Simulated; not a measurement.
The system is TiO2 (Anatase), space group I4_1/amd.

```
Ti O
1.0
    -1.88492    1.88492    4.77763
     1.88492   -1.88492    4.77763
     1.88492    1.88492   -4.77763
Ti O
2 4
Direct
  0.00000 0.00000 0.00000
  0.75000 0.25000 0.50000
  0.20748 0.20748 0.00000
  0.95748 0.45748 0.50000
  0.54252 0.04252 0.50000
  0.79252 0.79252 0.00000
```

Method: DFT PBEsol, scalar-relativistic, plane waves, PAW; PAW set soft_1. Run with cutoff 600 eV, 8×8×8 k-mesh, Gaussian occupations, smearing width 0.01 eV, band mesh 12×12×12, PAW set soft 1. Semilocal functionals usually give gaps that are too small, and light masses that are too light along with them.

**Question.** What does the calculation give for the electronic bands?

The 48 valence electrons fill 24 bands exactly, which allows a gap. On this path the gap is indirect, 2.11 eV, with the valence top between Γ and X and the conduction bottom at Γ. The least direct gap is 2.44 eV.

Electronic bands along the path, in eV, zero at the Fermi level of the run; v1 is the highest filled band, c1 the lowest empty one:

```csv
point,v4,v3,v2,v1,c1,c2,c3,c4
Γ,-1.81,-1.81,-1.51,-1.51,1.08,1.82,3.03,3.03
halfway,-2.85,-2.02,-1.63,-1.27,1.94,2.12,2.52,2.73
X,-3.13,-3.13,-1.09,-1.09,2.32,2.32,2.81,2.81
halfway,-2.87,-2.87,-1.18,-1.18,2.40,2.40,2.75,2.75
P,-2.66,-2.66,-1.29,-1.29,2.56,2.56,2.59,2.59
halfway,-2.96,-2.01,-1.64,-1.39,2.14,2.25,2.66,2.70
N,-3.02,-2.00,-1.87,-1.68,2.23,2.56,2.57,2.65
halfway,-2.41,-1.85,-1.82,-1.54,1.95,2.23,2.33,2.59
Γ,-1.81,-1.81,-1.51,-1.51,1.08,1.82,3.03,3.03
halfway,-2.11,-2.11,-1.26,-1.26,1.18,1.71,2.84,2.84
M,-2.30,-2.30,-1.15,-1.15,1.44,1.44,2.78,2.78
halfway,-2.36,-1.74,-1.64,-1.59,1.71,2.20,2.42,2.52
S,-2.24,-1.98,-1.95,-1.85,2.21,2.48,2.57,2.60
jump to S0,-2.24,-1.98,-1.95,-1.85,2.21,2.48,2.57,2.60
halfway,-2.55,-1.97,-1.86,-1.59,2.10,2.32,2.33,2.62
Γ,-1.81,-1.81,-1.51,-1.51,1.08,1.82,3.03,3.03
jump to X,-3.13,-3.13,-1.09,-1.09,2.32,2.32,2.81,2.81
halfway,-3.08,-3.08,-1.09,-1.09,2.31,2.31,2.80,2.80
R,-2.96,-2.96,-1.12,-1.12,2.29,2.29,2.76,2.76
jump to G,-2.96,-2.96,-1.12,-1.12,2.29,2.29,2.76,2.76
halfway,-2.12,-2.12,-1.56,-1.56,2.04,2.04,2.52,2.52
M,-2.30,-2.30,-1.15,-1.15,1.44,1.44,2.78,2.78
```

Measured cost of this study's runs, whether or not they are used above (TiO2, 6 atoms, cutoff 600 eV), all on 4 threads of Arm Neoverse V2, shared host:

| run | level | k-mesh | dense mesh | runs | wall time |
| --- | --- | --- | --- | --- | --- |
| SCF | PBEsol | 6×6×6 | – | 1 | 1.2 s |
| cell relaxation | PBEsol | 8×8×8 | – | 2 | 5.3 to 15 s each |
| SCF, dense-mesh levels and bands, from a saved state | PBEsol | 8×8×8 | 12×12×12 | 1 | 6.8 s |
| SCF and states at listed k-points, from a saved state | PBEsol | 8×8×8 | – | 3 | 2.3 to 6.1 s each |
| relaxation of atoms and states at listed k-points | PBEsol | 8×8×8 | – | 6 | 9.3 to 15 s each |
| DFPT phonons | PBEsol | 8×8×8 | – | 1 | 4.5 min |
| SCF | r2SCAN | 8×8×8 | – | 1 | 5.5 s |
| SCF, dense-mesh levels and bands, from a saved state | r2SCAN | 8×8×8 | 12×12×12 | 1 | 10 s |
| SCF and states at listed k-points, from a saved state | r2SCAN | 8×8×8 | – | 3 | 3.8 to 9 s each |

Each time is that of one step. Some steps read the files of earlier runs, which need not all be listed here.

[Launcher and loader lines and one remark on files are left out of these logs.]

[Logs are printed without paths, hosts, clocks, repeated set-up lines and the standing remarks that a program may print on its own settings, such as how far it seeks lower states.]

[Hosts, paths, dates, database ids (printed as entryN), source tags and the programs' standing remarks are cut or masked in the printed files.]
